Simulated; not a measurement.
# Polarisability and absorbance of two-dimensional PbO (model structure)

Wanted: the polarisability per area and the absorbance of a PbO (model structure) sheet. The structure is a model built here, which may or may not match a known phase.

Calculated with an electronic-structure code; DFT, PBE, plane-wave PAW, default files, scalar-relativistic, independent-particle optical response without local fields.

## Step 1: The structure

The cell holds 4 atoms: 2 Pb and 2 O. Its edges and angles: a = 3.990 Å, b = 3.990 Å, c = 28.598 Å, α = 90.0°, β = 90.0°, γ = 90.0°. All Sn replaced by Pb in a single layer of SnO. Vacuum lies along c. The height across the vacuum is the one that the program set for its solve, not the one typed.

## Step 2: Relaxation

Spectra hang on bond lengths, so the cell is first brought to its minimum.

This step: DFT, PBE, plane-wave PAW, default files, scalar-relativistic, relaxation.

File input.yaml:

```yaml
crystal:
  lattice:
    - [3.99017188, 0.0, 0.0]
    - [-0.00128858, 3.99017168, 0.0]
    - [0.0, 0.0, 18.32770384]
  atoms:
    - { symbol: Pb, position: [0.0, 0.0, 0.43454613] }
    - { symbol: Pb, position: [0.5, 0.5, 0.56545387] }
    - { symbol: O, position: [0.498491, 0.001509, 0.5] }
    - { symbol: O, position: [0.998491, 0.501509, 0.5] }
  periodic: [true, true, false]
kpoints:
  mp_grid: { grid: [7, 7, 1] }
scf:
  occupations: { method: fermi_dirac, width: 0.05 }
hamiltonian:
  xc: pbe
  pseudopotentials: { kind: paw }
output:
  forces: true
  stress: true
relax:
  f_tol: 0.02
  max_steps: 50
  cell: {}
```

Started as:

```console
$ dft run input.yaml --threads 4 --pin off --max-ram 8192MiB --backend cpu --events-out ev --progress --plain --runs-dir out
```

Numbers of over 12 decimals in the logs are rounded to 6 here.

The program printed:

```text
Warning: crystal.periodic: the lattice vector that does not repeat stood 0.000° off the slab's normal, 18.328 Å along it as the deck builds it. The run solves the slab on a vector along the normal, 28.598 Å long, with every atom where it was (on the deck's vector they left 15.93 Å outside them, and the widest stretch free of ions among them is 1.20 Å). A fractional position that the run reports is one of the run's ce [...]
crystal.periodic: the lattice vector that does not repeat stood 0.000° off the slab's normal, 18.328 Å along it as the deck builds it. The run solves the slab on a vector along the normal, 28.598 Å long, with every atom where it was (on the deck's vector they left 15.93 Å outside them, and the widest stretch free of ions among them is 1.20 Å). A fractional position that the run reports is one of the run's cell, which [...]
Engine: dft, x86_64-unknown-linux-gnu
Pseudopotentials: kind: paw
Pseudopotential: Pb, paw, valence charge 14, recommended cutoff 420 eV (normal), Pb.paw
Pseudopotential: O, paw, valence charge 6, recommended cutoff 420 eV (normal), O.paw
Functional definition: PBE
  parameter kappa = 0.804
  parameter beta = 0.066725
  exchange = pbe_x(kappa = kappa, mu = beta*pi^2/3)
  correlation = pbe_c(beta = beta)
Crystal: 4 atoms, lattice volume = 455.330 Å³
Basis set: ecut = 420 eV, 8943 PW (Γ), exchange–correlation on 54×54×384 points (8 copies of the dense FFT grid, shifted against one another)
Bands: 24, of which v1, the nominal top of the filled ones, is band 20 counted from 1 (19 counted from 0)
Symmetry: 4 space group operations
Space group: Aem2 (ITA 39), of the structure as read, at distance tolerance 7.7e-5 Å
k-points: 16 of 49 (time reversal used)
Non-local potential: Pb, projectors of the file, l = 0: 2, l = 1: 2, l = 2: 2, l = 3: 2
Non-local potential: O, projectors of the file, l = 0: 2, l = 1: 2, l = 2: 1
PAW form: soft (Blöchl's): semilocal exchange-correlation on the pseudo side does not see the compensation charge
PAW one-centre angular grid: Pb, 590 points (default); XC on 64 Gauss nodes
PAW one-centre angular grid: O, 110 points (default); XC on 64 Gauss nodes
Initial density: superposition of atomic densities (neutral atoms: chi_scale 0, normalization atom), corrected by the library's trained network
Initial wavefunctions: pseudopotential atomic-orbital guess
Functional: x = pbe(κ = 0.804, μ = 0.219515), c = pbe(β = 0.066725)
SCF iter   1: F=—  HF=-24947.067354 eV  |F-HF|=—  |Δ(HF+E_count)|=         —  Δρ=8.43e-4  dr2=4.31e-3  ethr=1.77e-3  ⟨swp⟩=9.2  Hψ=2340  notcnv=0
preconditioner: auto → Resta (q_TF=auto, 1.819 Å⁻¹)  ε∞=1.6  [insulator: Δε(μ)=2.627 eV  Ē_g=14.684 eV  σ=0.050 eV  W_gap=1.00  n_scr=52 (ndim 8)  ℏωp=11.0 eV  f_vac=0.781  D(μ)=0.00/eV (n_scr^D=0)  ε∞_Penn≈1.6  vacuum switching on, ρ_ref=1.6e-2 e/Å³]
SCF iter   2: F=—  HF=-24947.071682 eV  |F-HF|=—  |Δ(HF+E_count)|=   4.33e-3  Δρ=6.24e-4  dr2=2.13e-3  ethr=1.08e-5  ⟨swp⟩=3.7  Hψ=1227  notcnv=0
SCF iter   3: F=—  HF=-24947.072469 eV  |F-HF|=—  |Δ(HF+E_count)|=   7.87e-4  Δρ=4.78e-4  dr2=1.11e-3  ethr=5.34e-6  ⟨swp⟩=3.1  Hψ=832  notcnv=0
SCF iter   4: F=—  HF=-24947.072942 eV  |F-HF|=—  |Δ(HF+E_count)|=   4.73e-4  Δρ=7.86e-5  dr2=2.29e-5  ethr=2.77e-6  ⟨swp⟩=2.8  Hψ=657  notcnv=0
SCF iter   5: F=—  HF=-24947.073160 eV  |F-HF|=—  |Δ(HF+E_count)|=   2.19e-4  Δρ=1.79e-5  dr2=1.29e-6  ethr=5.73e-8  ⟨swp⟩=3.4  Hψ=946  notcnv=0
SCF iter   6: F=—  HF=-24947.073162 eV  |F-HF|=—  |Δ(HF+E_count)|=   1.30e-6  Δρ=8.31e-6  dr2=2.09e-7  ethr=3.23e-9  ⟨swp⟩=2.7  Hψ=804  notcnv=0
SCF iter   7: F=-24947.073162 eV  HF=-24947.073162 eV  |F-HF|=2.28e-8  |Δ(HF+E_count)|=   8.72e-7  Δρ=2.24e-6  dr2=3.69e-8  ethr=2.50e-10  ⟨swp⟩=6.7  Hψ=1909  notcnv=0
SCF 1 converged in 7 iterations: F = -24947.073162 eV  dr2 = 3.69e-8
  greatest PAW one-centre occupation: 0.983 electrons in one spin orbital (limit 2), on the Pb atom at site 0 (counted from 0), in its partial waves of l = 2
relax step   1: F+E_penalty+E_count = -24947.07316244 eV  Δ(F+E_penalty+E_count) = +0.000e0 eV  max|allowed force component| = 2.839e-1 eV/Å  Δτ_max = 0.0000 Å  P = +1.277 N/m  Ω = 455.330 Å³  fix = [c, alpha, beta]  reactions: c +0.000 N/m  (7 SCF iters, dr2 threshold 1.00e-7 eV, accepted)
Crystal: 4 atoms, lattice volume = 461.919 Å³
Basis set: ecut = 420 eV, 9063 PW (Γ), exchange–correlation on 54×54×384 points (8 copies of the dense FFT grid, shifted against one another)
Initial density: handed on by an earlier stage of this run
Initial wavefunctions: those handed on with the density
iter 1 solved again at ethr=2.04e-5 eV; its pass at ethr=3.10e-3 eV (dr2=8.17e-3 eV) is discarded
SCF iter   1: F=—  HF=-24947.081961 eV  |F-HF|=—  |Δ(HF+E_count)|=         —  Δρ=1.31e-3  dr2=8.37e-3  ethr=2.04e-5  ⟨swp⟩=2.1  Hψ=2870  notcnv=0
preconditioner: auto → Resta (q_TF=auto, 1.815 Å⁻¹)  ε∞=1.6  [insulator: Δε(μ)=2.587 eV  Ē_g=14.595 eV  σ=0.050 eV  W_gap=1.00  n_scr=52 (ndim 8)  ℏωp=10.9 eV  f_vac=0.776  D(μ)=0.00/eV (n_scr^D=0)  ε∞_Penn≈1.6  vacuum switching on, ρ_ref=1.5e-2 e/Å³]
SCF iter   2: F=—  HF=-24947.079953 eV  |F-HF|=—  |Δ(HF+E_count)|=   2.01e-3  Δρ=5.60e-4  dr2=1.72e-3  ethr=2.04e-5  ⟨swp⟩=2.1  Hψ=725  notcnv=0
SCF iter   3: F=—  HF=-24947.079956 eV  |F-HF|=—  |Δ(HF+E_count)|=   3.11e-6  Δρ=5.79e-4  dr2=1.60e-3  ethr=4.30e-6  ⟨swp⟩=3.5  Hψ=783  notcnv=0
SCF iter   4: F=—  HF=-24947.079718 eV  |F-HF|=—  |Δ(HF+E_count)|=   2.38e-4  Δρ=1.42e-4  dr2=5.89e-5  ethr=4.00e-6  ⟨swp⟩=2.3  Hψ=513  notcnv=0
SCF iter   5: F=—  HF=-24947.079898 eV  |F-HF|=—  |Δ(HF+E_count)|=   1.79e-4  Δρ=2.87e-5  dr2=2.68e-6  ethr=1.47e-7  ⟨swp⟩=2.6  Hψ=739  notcnv=0
SCF iter   6: F=-24947.079900 eV  HF=-24947.079900 eV  |F-HF|=7.15e-8  |Δ(HF+E_count)|=   1.81e-6  Δρ=5.07e-6  dr2=7.85e-8  ethr=1.00e-9  ⟨swp⟩=6.8  Hψ=1993  notcnv=0
SCF 2 converged in 6 iterations: F = -24947.079900 eV  dr2 = 7.85e-8
relax step   2: F+E_penalty+E_count = -24947.07989958 eV  Δ(F+E_penalty+E_count) = -6.737e-3 eV  max|allowed force component| = 2.764e-1 eV/Å  Δτ_max = 0.0253 Å  P = -0.022 N/m  Ω = 461.919 Å³  energy of the carried Pulay correction = -2.192e-3 eV  fix = [c, alpha, beta]  reactions: c -0.000 N/m  (6 SCF iters, dr2 threshold 4.00e-7 eV, accepted)
Crystal: 4 atoms, lattice volume = 466.057 Å³
Basis set: ecut = 420 eV, 9175 PW (Γ), exchange–correlation on 54×54×384 points (8 copies of the dense FFT grid, shifted against one another)
iter 1 solved again at ethr=7.93e-6 eV; its pass at ethr=3.10e-3 eV (dr2=3.17e-3 eV) is discarded
SCF iter   1: F=—  HF=-24947.086540 eV  |F-HF|=—  |Δ(HF+E_count)|=         —  Δρ=7.22e-4  dr2=3.12e-3  ethr=7.93e-6  ⟨swp⟩=2.3  Hψ=2791  notcnv=0
preconditioner: auto → Resta (q_TF=auto, 1.812 Å⁻¹)  ε∞=1.6  [insulator: Δε(μ)=2.533 eV  Ē_g=14.631 eV  σ=0.050 eV  W_gap=1.00  n_scr=52 (ndim 8)  ℏωp=10.9 eV  f_vac=0.780  D(μ)=0.00/eV (n_scr^D=0)  ε∞_Penn≈1.6  vacuum switching on, ρ_ref=1.6e-2 e/Å³]
SCF iter   2: F=—  HF=-24947.085998 eV  |F-HF|=—  |Δ(HF+E_count)|=   5.42e-4  Δρ=6.93e-4  dr2=1.77e-3  ethr=7.79e-6  ⟨swp⟩=3.1  Hψ=746  notcnv=0
SCF iter   3: F=—  HF=-24947.085781 eV  |F-HF|=—  |Δ(HF+E_count)|=   2.16e-4  Δρ=2.99e-4  dr2=5.14e-4  ethr=4.43e-6  ⟨swp⟩=3.1  Hψ=728  notcnv=0
SCF iter   4: F=—  HF=-24947.085707 eV  |F-HF|=—  |Δ(HF+E_count)|=   7.49e-5  Δρ=1.12e-4  dr2=6.92e-5  ethr=1.28e-6  ⟨swp⟩=2.2  Hψ=513  notcnv=0
SCF iter   5: F=—  HF=-24947.085863 eV  |F-HF|=—  |Δ(HF+E_count)|=   1.56e-4  Δρ=3.62e-5  dr2=6.73e-6  ethr=1.73e-7  ⟨swp⟩=2.9  Hψ=729  notcnv=0
SCF iter   6: F=-24947.085862 eV  HF=-24947.085862 eV  |F-HF|=6.98e-9  |Δ(HF+E_count)|=   3.86e-7  Δρ=3.86e-6  dr2=9.27e-8  ethr=1.00e-9  ⟨swp⟩=6.1  Hψ=2220  notcnv=0
SCF 3 converged in 6 iterations: F = -24947.085862 eV  dr2 = 9.27e-8
  greatest PAW one-centre occupation: 0.983 electrons in one spin orbital (limit 2), on the Pb atom at site 1 (counted from 0), in its partial waves of l = 2
relax step   3: F+E_penalty+E_count = -24947.08586213 eV  Δ(F+E_penalty+E_count) = -5.963e-3 eV  max|allowed force component| = 3.226e-2 eV/Å  Δτ_max = 0.0231 Å  P = +0.073 N/m  Ω = 466.057 Å³  energy of the carried Pulay correction = -3.553e-3 eV  fix = [c, alpha, beta]  reactions: c +0.000 N/m  (6 SCF iters, dr2 threshold 4.00e-7 eV, accepted)
[...]
relax step   4: F+E_penalty+E_count = -24947.08565152 eV  Δ(F+E_penalty+E_count) = +2.106e-4 eV  max|allowed force component| = 7.485e-3 eV/Å  Δτ_max = 0.0052 Å  P = +0.016 N/m  Ω = 467.794 Å³  energy of the carried Pulay correction = -4.120e-3 eV  fix = [c, alpha, beta]  reactions: c +0.000 N/m  (5 SCF iters, dr2 threshold 6.51e-8 eV, accepted)
[...]
relax step   5: F+E_penalty+E_count = -24947.09053182 eV  Δ(F+E_penalty+E_count) = -4.880e-3 eV  max|allowed force component| = 7.491e-3 eV/Å  Δτ_max = 0.0000 Å  P = +0.073 N/m  Ω = 467.794 Å³  fix = [c, alpha, beta]  reactions: c +0.000 N/m  stress off target by 7.33e-2 N/m on what of the cell is left free  SCF on the basis re-selected at this cell (its energy is not comparable with the rows above)  (6 SCF iters)
[...]
relax step   6: F+E_penalty+E_count = -24947.09031172 eV  Δ(F+E_penalty+E_count) = +2.201e-4 eV  max|allowed force component| = 2.038e-4 eV/Å  Δτ_max = 0.0024 Å  P = +0.008 N/m  Ω = 468.863 Å³  energy of the carried Pulay correction = -3.503e-4 eV  fix = [c, alpha, beta]  reactions: c +0.000 N/m  (6 SCF iters, dr2 threshold 8.74e-9 eV, accepted)
iter 1 solved again at ethr=2.62e-7 eV; its pass at ethr=3.10e-3 eV (dr2=1.05e-4 eV) is discarded
SCF iter   1: F=—  HF=-24947.090234 eV  |F-HF|=—  |Δ(HF+E_count)|=         —  Δρ=1.41e-5  dr2=4.19e-8  ethr=2.62e-7  ⟨swp⟩=5.0  Hψ=4024  notcnv=0
eigensolver tolerance schedule: the retry pair's looser diagonalisation over-reported the residual by 2506.20 of it (diagonalisation noise at 0.27 of the residual, at the tolerance the schedule requests for it); recorded, not acted on — ethr = c·dr2/N_el stays at c = 1.0e-1
preconditioner: auto → Resta (q_TF=auto, 1.810 Å⁻¹)  ε∞=1.6  [insulator: Δε(μ)=2.501 eV  Ē_g=14.618 eV  σ=0.050 eV  W_gap=1.00  n_scr=52 (ndim 8)  ℏωp=10.8 eV  f_vac=0.780  D(μ)=0.00/eV (n_scr^D=0)  ε∞_Penn≈1.6  vacuum switching on, ρ_ref=1.5e-2 e/Å³]
SCF iter   2: F=—  HF=-24947.090564 eV  |F-HF|=—  |Δ(HF+E_count)|=   3.30e-4  Δρ=6.95e-6  dr2=1.26e-8  ethr=1.05e-10  ⟨swp⟩=4.8  Hψ=1223  notcnv=0
SCF iter   3: F=—  HF=-24947.090646 eV  |F-HF|=—  |Δ(HF+E_count)|=   8.24e-5  Δρ=2.71e-6  dr2=1.00e-8  ethr=3.14e-11  ⟨swp⟩=4.1  Hψ=879  notcnv=0
SCF iter   4: F=—  HF=-24947.090666 eV  |F-HF|=—  |Δ(HF+E_count)|=   1.94e-5  Δρ=6.49e-7  dr2=1.34e-9  ethr=2.50e-11  ⟨swp⟩=3.5  Hψ=770  notcnv=0
SCF iter   5: F=—  HF=-24947.090668 eV  |F-HF|=—  |Δ(HF+E_count)|=   1.93e-6  Δρ=1.20e-7  dr2=3.90e-11  ethr=3.35e-12  ⟨swp⟩=2.9  Hψ=588  notcnv=0
SCF iter   6: F=-24947.090668 eV  HF=-24947.090668 eV  |F-HF|=1.76e-8  |Δ(HF+E_count)|=   2.70e-7  Δρ=2.47e-8  dr2=3.99e-12  ethr=1.00e-12  ⟨swp⟩=9.7  Hψ=2616  notcnv=0
SCF 7 converged in 6 iterations: F = -24947.090668 eV  dr2 = 3.99e-12
relax step   7: F+E_penalty+E_count = -24947.09066796 eV  Δ(F+E_penalty+E_count) = -3.562e-4 eV  max|allowed force component| = 1.878e-4 eV/Å  Δτ_max = 0.0000 Å  P = +0.010 N/m  Ω = 468.863 Å³  fix = [c, alpha, beta]  reactions: c +0.000 N/m  stress off target by 1.02e-2 N/m on what of the cell is left free  SCF on the basis re-selected at this cell (its energy is not comparable with the rows above)  (6 SCF iters)
basis re-selected at this cell: Δ(F+E_penalty+E_count) = -3.562e-4 eV, ΔP = +0.002 N/m vs the last step (what re-selecting the basis moved, of the pressure what is left beyond the Pulay correction that the steps carried, after the strain that the cell walked since its last selection, with what the two solves' SCF thresholds leave and, on support functions, any second-order correction that the steps lacked; it is no m [...]
SCF converged after 6 iterations
Free energy (F): -24947.090668 eV
Harris-Foulkes:  -24947.090668 eV  (|F-HF|=1.76e-8)
Internal energy: -24947.090668 eV  (E = F + TS)
E sigma→0 (E₀):  -24947.090668 eV
Fermi energy:    -3.238375 eV
--- Per-component energies (eV) ---
  E_band       = -601.807290
  E_kinetic    = 925.123494
  E_local      = -54968.011378  (includes V_loc(G=0)·N_el)
  E_nonlocal   = 797.826830
  E_hartree    = 26918.146171
  E_xc         = -587.753617
  E_vxc        = -451.288282  (∫ρ·V_xc dr)
  E_paw        = -21128.014160  (= ΣΔE_a)
  E_vpaw       = -741.755190  (= ΣTr[D̂ρ^β])
  E_aug_tail   = 0.004877  (compensation charges beyond the density's cutoff)
  E_ewald      = 23095.587115
  E_smearing   = -0.000000  (= −TS)
  E_closure    = -0.000000  (closes the sum)
  Σ components = -24947.090668   (vs F -24947.090668, Δ=0.00e0)
--- Forces (eV/Å), atoms counted from 1 ---
  atom   1  Pb    -0.00013632     0.00013627     0.00018775
  atom   2  Pb    -0.00013632     0.00013627    -0.00018775
  atom   3  O      0.00013636    -0.00013632    -0.00000000
  atom   4  O      0.00013636    -0.00013632     0.00000000
  max |Σ_I F_I| component: 8.51e-8 eV/Å
--- 2D stress c σ (N/m, compression-positive) ---
        0.010142      -0.000085       0.000000
       -0.000085       0.010142       0.000000
        0.000000       0.000000       0.000000
  P = ½ c Tr σ = 0.0101 N/m
--- Relaxed structure (5 steps of the walk, 5 accepted, 2 SCFs on fresh bases) ---
  F+E_penalty+E_count = -24947.09066796 eV   max|allowed force component| = 1.878e-4 eV/Å   (the final SCF, on the basis selected at the relaxed cell)
  cell:  # Å, volume = 468.8630 Å³
    - [4.049035, 0.000659993, 0.0]
    - [-0.000647596, 4.049035, 0.0]
    - [0.0, 0.0, 28.598477]
  atoms:
    - { symbol: Pb, position: [-0.000748775, 0.000748775, 0.278648] }
    - { symbol: Pb, position: [0.499251, 0.500749, 0.362215] }
    - { symbol: O, position: [0.499240, 0.000760225, 0.320431] }
    - { symbol: O, position: [0.999240, 0.500760, 0.320431] }
```

The job ended after 13 s (4 threads of Intel Xeon 6975P-C (Granite Rapids), shared host; peak memory 0.92 GiB).

With the open boundary the program solves in a cell lengthened to 28.6 Å along the normal; volumes below are of that cell.

The steps of the relaxation:

```tsv
step	energy less that of the first step (eV)	largest force component (eV/Å)	volume (Å³)
1	0.0000	0.2839	455.33
2	-0.0067	0.2764	461.92
3	-0.0127	0.0323	466.06
4	-0.0125	0.0075	467.79
5*	-0.0174	0.0075	467.79
6	-0.0171	0.0002	468.86
7*	-0.0175	0.0002	468.86
```

Relaxation steps marked * repeat the geometry before them on a plane-wave basis chosen anew for their cell, so energy and pressure can jump there.

The run keeps the 4 symmetry operations that it works with, so distortions that break them were not tested.

```tsv
cell as run	before	after	change
a (Å)	3.990	4.049	+1.5 %
b (Å)	3.990	4.049	+1.5 %
γ (°)	90.02	90.00	-0.0 %
```

Final coordinates:

```xyz
4
Lattice="4.0490 0.0007 0.0000 -0.0006 4.0490 0.0000 0.0000 0.0000 28.5985" Properties=species:S:1:pos:R:3
Pb   -0.0030    0.0030    7.9689
Pb    2.0212    2.0279   10.3588
O     2.0214    0.0034    9.1639
O     4.0456    2.0283    9.1639
```

The relaxation ends with a largest force component of 1.9e-4 eV/Å.

(Continued in part 2 of 2.)

[Logs are printed without paths, hosts, clocks, repeated set-up lines and the standing remarks that a program may print on its own settings, such as how far it seeks lower states.]

[Hosts, paths, dates, database ids (printed as entryN), source tags and the programs' standing remarks are cut or masked in the printed files.]
